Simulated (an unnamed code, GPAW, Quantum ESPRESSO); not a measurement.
# The (110) face of bcc Na (4-atom slab): surface electronic structure, part 4 of 6

Wanted: the bands by layer, the work function or ionisation potential, and valence spectra of the (110) face of bcc Na (4-atom slab).

unnamed code, Quantum ESPRESSO 7.5 and GPAW 26.7.0; DFT, PBE, plane-wave PAW, default files, scalar-relativistic (the session's first sound run).

So far, work function, upper face (eV): step 3 (relaxation, PBE) 2.84; step 4 (layer-resolved bands, DOS and potential, PBE) 2.83; step 6 (Quantum ESPRESSO: planar potential) 2.83.

### 7. Projected DOS and spectra

Level of this step: DFT, PBE, plane waves, ultrasoft GBRV pseudopotentials, scalar-relativistic (Quantum ESPRESSO).

projwfc.x splits the states by atom and shell, which the spectra need, since each shell has its own cross section.

The input, projwfc.in:

```
&projwfc
  prefix = 'pes'
  outdir = './tmp'
  filpdos = 'pes'
  ngauss = 0
  degauss = 0.01102
  DeltaE = 0.05
  Emin = -30.55
  Emax = 11.45
/
```

Run with:

```sh
> OMP_NUM_THREADS=1 mpirun -n 8 projwfc.x -in projwfc.in > projwfc.out
```

What it wrote:

```text
[banner, memory and clock lines left out]
Program PROJWFC v.7.5 starts

          URL

     ./tmp/pes.save/

     IMPORTANT: XC functional enforced from input :
     Exchange-correlation= PBE
                           (   1   4   3   4   0   0   0)
     Any further DFT definition will be discarded
     Please, verify this is what you really want

     negative rho (up, down):  3.018E-08 0.000E+00

     Gaussian broadening (read from input): ngauss,degauss=   0    0.011020

     Calling projwave ....
     one sub-group per band group will be used

     linear algebra parallelized on   4 procs

  Problem Sizes
  natomwfc =           20
  nx       =           10
  nbnd     =           28
  nkstot   =          164
  npwx     =         1131
  nkb      =           52

     Atomic states used for projection
     (read from pseudopotential files):

     state #   1: atom   1 (Na ), wfc  1 (l=0 m= 1)
     state #   2: atom   1 (Na ), wfc  2 (l=1 m= 1)
     state #   3: atom   1 (Na ), wfc  2 (l=1 m= 2)
     state #   4: atom   1 (Na ), wfc  2 (l=1 m= 3)
     state #   5: atom   1 (Na ), wfc  3 (l=0 m= 1)
     state #   6: atom   2 (Na ), wfc  1 (l=0 m= 1)
     state #   7: atom   2 (Na ), wfc  2 (l=1 m= 1)
     state #   8: atom   2 (Na ), wfc  2 (l=1 m= 2)
     state #   9: atom   2 (Na ), wfc  2 (l=1 m= 3)
     state #  10: atom   2 (Na ), wfc  3 (l=0 m= 1)
     state #  11: atom   3 (Na ), wfc  1 (l=0 m= 1)
     state #  12: atom   3 (Na ), wfc  2 (l=1 m= 1)
     state #  13: atom   3 (Na ), wfc  2 (l=1 m= 2)
     state #  14: atom   3 (Na ), wfc  2 (l=1 m= 3)
     state #  15: atom   3 (Na ), wfc  3 (l=0 m= 1)
     state #  16: atom   4 (Na ), wfc  1 (l=0 m= 1)
     state #  17: atom   4 (Na ), wfc  2 (l=1 m= 1)
     state #  18: atom   4 (Na ), wfc  2 (l=1 m= 2)
     state #  19: atom   4 (Na ), wfc  2 (l=1 m= 3)
     state #  20: atom   4 (Na ), wfc  3 (l=0 m= 1)

 k =   0.0000000000  0.0000000000  0.0000000000
==== e(   1) =   -53.79918 eV ====
     psi = 0.497*[#   1]+0.497*[#  16]+0.003*[#   5]+0.003*[#  20]
    |psi|^2 = 1.000
==== e(   2) =   -53.79918 eV ====
     psi = 0.496*[#   1]+0.496*[#  16]+0.002*[#   5]+0.002*[#  20]+0.001*[#  10]
          +0.001*[#  15]
    |psi|^2 = 1.000
==== e(   3) =   -53.59452 eV ====
     psi = 0.494*[#   6]+0.494*[#  11]+0.006*[#  10]+0.006*[#  15]
    |psi|^2 = 1.000
==== e(   4) =   -53.59377 eV ====
     psi = 0.498*[#   6]+0.498*[#  11]+0.001*[#   5]+0.001*[#  20]
    |psi|^2 = 1.000
==== e(   5) =   -25.73126 eV ====
     psi = 0.499*[#   2]+0.499*[#  17]+0.001*[#   7]+0.001*[#  12]
    |psi|^2 = 1.000
==== e(   6) =   -25.73123 eV ====
     psi = 0.498*[#   2]+0.498*[#  17]
    |psi|^2 = 1.000
==== e(   7) =   -25.70506 eV ====
     psi = 0.333*[#   4]+0.333*[#  19]+0.167*[#   3]+0.167*[#  18]
    |psi|^2 = 1.000
==== e(   8) =   -25.70506 eV ====
     psi = 0.333*[#   4]+0.333*[#  19]+0.167*[#   3]+0.167*[#  18]
    |psi|^2 = 1.000
==== e(   9) =   -25.70226 eV ====
     psi = 0.333*[#   3]+0.333*[#  18]+0.167*[#   4]+0.167*[#  19]
    |psi|^2 = 1.000
==== e(  10) =   -25.70226 eV ====
     psi = 0.333*[#   3]+0.333*[#  18]+0.167*[#   4]+0.167*[#  19]
    |psi|^2 = 1.000
==== e(  11) =   -25.52233 eV ====
     psi = 0.498*[#   7]+0.498*[#  12]+0.001*[#   2]+0.001*[#  17]
    |psi|^2 = 1.000
==== e(  12) =   -25.51109 eV ====
     psi = 0.333*[#   9]+0.333*[#  14]+0.167*[#   8]+0.167*[#  13]
    |psi|^2 = 1.000
==== e(  13) =   -25.50794 eV ====
     psi = 0.499*[#   7]+0.499*[#  12]
    |psi|^2 = 1.000
==== e(  14) =   -25.50614 eV ====
     psi = 0.333*[#   9]+0.333*[#  14]+0.167*[#   8]+0.167*[#  13]
    |psi|^2 = 1.000
==== e(  15) =   -25.50176 eV ====
     psi = 0.333*[#   8]+0.333*[#  13]+0.167*[#   9]+0.167*[#  14]
    |psi|^2 = 1.000
==== e(  16) =   -25.50170 eV ====
     psi = 0.333*[#   8]+0.333*[#  13]+0.167*[#   9]+0.167*[#  14]
    |psi|^2 = 1.000
[...]
psi = 0.358*[#  10]+0.358*[#  15]+0.132*[#   5]+0.132*[#  20]+0.006*[#   6]
          +0.006*[#  11]+0.002*[#   1]+0.002*[#  16]
[...]
psi = 0.326*[#   5]+0.326*[#  20]+0.164*[#  10]+0.164*[#  15]+0.004*[#   1]
          +0.004*[#  16]+0.002*[#   6]+0.002*[#  11]
[...]
psi = 0.355*[#   5]+0.355*[#  20]+0.134*[#  10]+0.134*[#  15]
[...]
psi = 0.306*[#  10]+0.306*[#  15]+0.165*[#   5]+0.165*[#  20]
[...]
psi = 0.006*[#   5]+0.006*[#  20]
[...]
psi = 0.015*[#  10]+0.015*[#  15]
[...]
psi = 0.003*[#  10]+0.003*[#  15]
[...]
psi = 0.001*[#  10]+0.001*[#  15]
[...]
k =   0.0000000000  0.0589255651  0.0000000000
[...]
psi = 0.496*[#   1]+0.496*[#  16]+0.002*[#   5]+0.002*[#  20]+0.001*[#  10]
          +0.001*[#  15]
[...]
psi = 0.497*[#   1]+0.497*[#  16]+0.003*[#   5]+0.003*[#  20]
[...]
psi = 0.498*[#   2]+0.498*[#  17]
[...]
psi = 0.496*[#   7]+0.496*[#  12]+0.001*[#   9]+0.001*[#  14]+0.001*[#   2]
          +0.001*[#  17]
[...]
psi = 0.331*[#   9]+0.331*[#  14]+0.141*[#   8]+0.141*[#  13]+0.028*[#   7]
          +0.028*[#  12]
[...]
psi = 0.470*[#   7]+0.470*[#  12]+0.017*[#   9]+0.017*[#  14]+0.012*[#   8]
          +0.012*[#  13]
[...]
psi = 0.364*[#   9]+0.364*[#  14]+0.134*[#   8]+0.134*[#  13]+0.002*[#   7]
          +0.002*[#  12]
[...]
psi = 0.358*[#  10]+0.358*[#  15]+0.132*[#   5]+0.132*[#  20]+0.006*[#   6]
          +0.006*[#  11]+0.002*[#   1]+0.002*[#  16]
[...]
psi = 0.326*[#   5]+0.326*[#  20]+0.164*[#  10]+0.164*[#  15]+0.004*[#   1]
          +0.004*[#  16]+0.002*[#   6]+0.002*[#  11]
[...]
psi = 0.006*[#   5]+0.006*[#  20]
[...]
psi = 0.015*[#  10]+0.015*[#  15]
[...]
psi = 0.003*[#  10]+0.003*[#  15]
[...]
psi = 0.001*[#  10]+0.001*[#  15]
[...]
k =   0.0000000000  0.1178511302  0.0000000000
[...]
psi = 0.497*[#   1]+0.497*[#  16]+0.002*[#   5]+0.002*[#  20]+0.001*[#  10]
          +0.001*[#  15]
[...]
psi = 0.499*[#   2]+0.499*[#  17]
[...]
psi = 0.499*[#   2]+0.499*[#  17]
[...]
psi = 0.490*[#   7]+0.490*[#  12]+0.007*[#   9]+0.007*[#  14]+0.001*[#   8]
          +0.001*[#  13]
[...]
psi = 0.346*[#   9]+0.346*[#  14]+0.093*[#   8]+0.093*[#  13]+0.060*[#   7]
          +0.060*[#  12]
[...]
psi = 0.438*[#   7]+0.438*[#  12]+0.043*[#   9]+0.043*[#  14]+0.018*[#   8]
          +0.018*[#  13]
[...]
psi = 0.433*[#   9]+0.433*[#  14]+0.059*[#   8]+0.059*[#  13]+0.008*[#   7]
          +0.008*[#  12]
[...]
psi = 0.358*[#  10]+0.358*[#  15]+0.132*[#   5]+0.132*[#  20]+0.005*[#   6]
          +0.005*[#  11]+0.002*[#   1]+0.002*[#  16]
[...]
+0.003*[#  16]+0.001*[#   6]+0.001*[#  11]
[...]
psi = 0.006*[#   5]+0.006*[#  20]
[...]
psi = 0.015*[#  10]+0.015*[#  15]
[...]
psi = 0.003*[#  10]+0.003*[#  15]
[...]
k =   0.0000000000  0.1767766953  0.0000000000
[...]
+0.001*[#  20]
[...]
+0.002*[#  13]
[...]
+0.050*[#  13]
[...]
+0.009*[#  13]
[...]
+0.003*[#  13]
[...]
+0.005*[#  11]+0.002*[#   1]+0.002*[#  16]
[...]
+0.003*[#  16]+0.001*[#   6]+0.001*[#  11]
[...]
k =   0.0000000000  0.2357022604  0.0000000000
[...]
+0.003*[#  11]+0.001*[#   1]+0.001*[#  16]
[...]
k =   0.0000000000  0.2946278255  0.0000000000
[...]
k =   0.0000000000  0.3535533906  0.0000000000
[...]
k =   0.0000000000  0.4124789558  0.0000000000
[...]
k =   0.0000000000  0.4714045209  0.0000000000
[...]
k =   0.0000000000 -0.5303300860  0.0000000000
[...]
k =   0.0555555556  0.0785674201  0.0000000000
[...]
+0.006*[#  11]+0.002*[#   1]+0.002*[#  16]
[...]
+0.003*[#  16]+0.001*[#   6]+0.001*[#  11]
[...]
k =   0.0555555556  0.1374929852  0.0000000000
[...]
+0.005*[#  11]+0.002*[#   1]+0.002*[#  16]
[...]
+0.003*[#  16]+0.001*[#   6]+0.001*[#  11]
[...]
k =   0.0555555556  0.1964185504  0.0000000000
[...]
+0.004*[#  11]+0.002*[#   1]+0.002*[#  16]
[...]
k =   0.0555555556  0.2553441155  0.0000000000
[...]
+0.003*[#  11]+0.001*[#   1]+0.001*[#  16]
[...]
k =   0.0555555556  0.3142696806  0.0000000000
[...]
k =   0.0555555556  0.3731952457  0.0000000000
[...]
+0.002*[#  11]+0.001*[#   1]+0.001*[#  16]
[...]
k =   0.0555555556  0.0196418550  0.0000000000
[...]
+0.006*[#  11]+0.002*[#   1]+0.002*[#  16]
[...]
+0.004*[#  16]+0.002*[#   6]+0.002*[#  11]
[...]
k =   0.1111111111  0.1571348403  0.0000000000
[...]
+0.004*[#  11]+0.002*[#   1]+0.002*[#  16]
[...]
psi = 0.00
[... cut ...]
20]+0.048*[#  10]+0.048*[#  15]
[...]
k =   0.4444444444  0.6285393611  0.0000000000
[...]
+0.003*[#  11]+0.002*[#   1]+0.002*[#  16]
[...]
k =   0.4444444444  0.6874649262  0.0000000000
[...]
+0.002*[#  11]+0.001*[#   1]+0.001*[#  16]
[...]
k =   0.4444444444  0.7463904913  0.0000000000
[...]
+0.002*[#  11]+0.001*[#   1]+0.001*[#  16]
[...]
k =   0.4444444444  0.8053160564  0.0000000000
[...]
+0.002*[#  16]
[...]
+0.003*[#  11]+0.001*[#   1]+0.001*[#  16]
[...]
psi = 0.001*[#   5]+0.001*[#  20]
[...]
k =   0.4444444444  0.8642416215  0.0000000000
[...]
psi = 0.499*[#   6]+0.499*[#  11]
[...]
psi = 0.499*[#   2]+0.499*[#  17]
[...]
psi = 0.499*[#   2]+0.499*[#  17]
[...]
psi = 0.426*[#   8]+0.426*[#  13]+0.064*[#   9]+0.064*[#  14]+0.009*[#   7]
          +0.009*[#  12]
[...]
psi = 0.491*[#   8]+0.491*[#  13]+0.005*[#   7]+0.005*[#  12]+0.004*[#   9]
          +0.004*[#  14]
[...]
psi = 0.492*[#   9]+0.492*[#  14]+0.005*[#   8]+0.005*[#  13]+0.002*[#   7]
          +0.002*[#  12]
[...]
psi = 0.367*[#   7]+0.367*[#  12]+0.129*[#   9]+0.129*[#  14]+0.003*[#   8]
          +0.003*[#  13]
[...]
psi = 0.306*[#   9]+0.306*[#  14]+0.123*[#   7]+0.123*[#  12]+0.071*[#   8]
          +0.071*[#  13]
[...]
psi = 0.492*[#   7]+0.492*[#  12]+0.004*[#   8]+0.004*[#  13]+0.003*[#   9]
          +0.003*[#  14]
[...]
psi = 0.286*[#   5]+0.286*[#  20]+0.105*[#  10]+0.105*[#  15]+0.002*[#   1]
          +0.002*[#  16]
[...]
psi = 0.146*[#  10]+0.146*[#  15]+0.098*[#   5]+0.098*[#  20]+0.002*[#   6]
          +0.002*[#  11]+0.001*[#   1]+0.001*[#  16]
[...]
psi = 0.016*[#  10]+0.016*[#  15]
[...]
psi = 0.005*[#   5]+0.005*[#  20]+0.002*[#  10]+0.002*[#  15]
[...]
k =   0.4444444444  0.9231671866  0.0000000000
[...]
psi = 0.498*[#   1]+0.498*[#  16]+0.001*[#   5]+0.001*[#  20]
[...]
psi = 0.498*[#   1]+0.498*[#  16]+0.001*[#   5]+0.001*[#  20]
[...]
==== e(   3) =   -53.59334 eV ====
     psi = 0.499*[#   6]+0.499*[#  11]
    |psi|^2 = 1.000
==== e(   4) =   -53.59281 eV ====
     psi = 0.496*[#   6]+0.496*[#  11]+0.003*[#  10]+0.003*[#  15]
    |psi|^2 = 1.000
==== e(   5) =   -25.72801 eV ====
     psi = 0.499*[#   2]+0.499*[#  17]
    |psi|^2 = 1.000
==== e(   6) =   -25.72800 eV ====
     psi = 0.499*[#   2]+0.499*[#  17]
    |psi|^2 = 1.000
==== e(   7) =   -25.72335 eV ====
     psi = 0.478*[#   3]+0.478*[#  18]+0.021*[#   4]+0.021*[#  19]
    |psi|^2 = 1.000
==== e(   8) =   -25.72335 eV ====
     psi = 0.478*[#   3]+0.478*[#  18]+0.021*[#   4]+0.021*[#  19]
    |psi|^2 = 1.000
==== e(   9) =   -25.71263 eV ====
     psi = 0.479*[#   4]+0.479*[#  19]+0.021*[#   3]+0.021*[#  18]
    |psi|^2 = 1.000
==== e(  10) =   -25.71262 eV ====
     psi = 0.479*[#   4]+0.479*[#  19]+0.021*[#   3]+0.021*[#  18]
    |psi|^2 = 1.000
==== e(  11) =   -2
```

Numbers from this step:

```yaml
share_of_occupied_states_in_no_projected_shell: 0.0055 of the occupied states in the window
dos_at_the_fermi_level: 2.020 states/eV/cell
```

[end of part 4 of 6]

[Logs are printed without paths, hosts, clocks, repeated set-up lines and the standing remarks that a program may print on its own settings, such as how far it seeks lower states.]

[Hosts, paths, dates, database ids (printed as entryN), source tags and the programs' standing remarks are cut or masked in the printed files.]

[Maps of the electrostatic potential energy from the unnamed code leave out the sawtooth potential of an applied field or a dipole correction, so their vacuum need not be flat; work functions include it.]
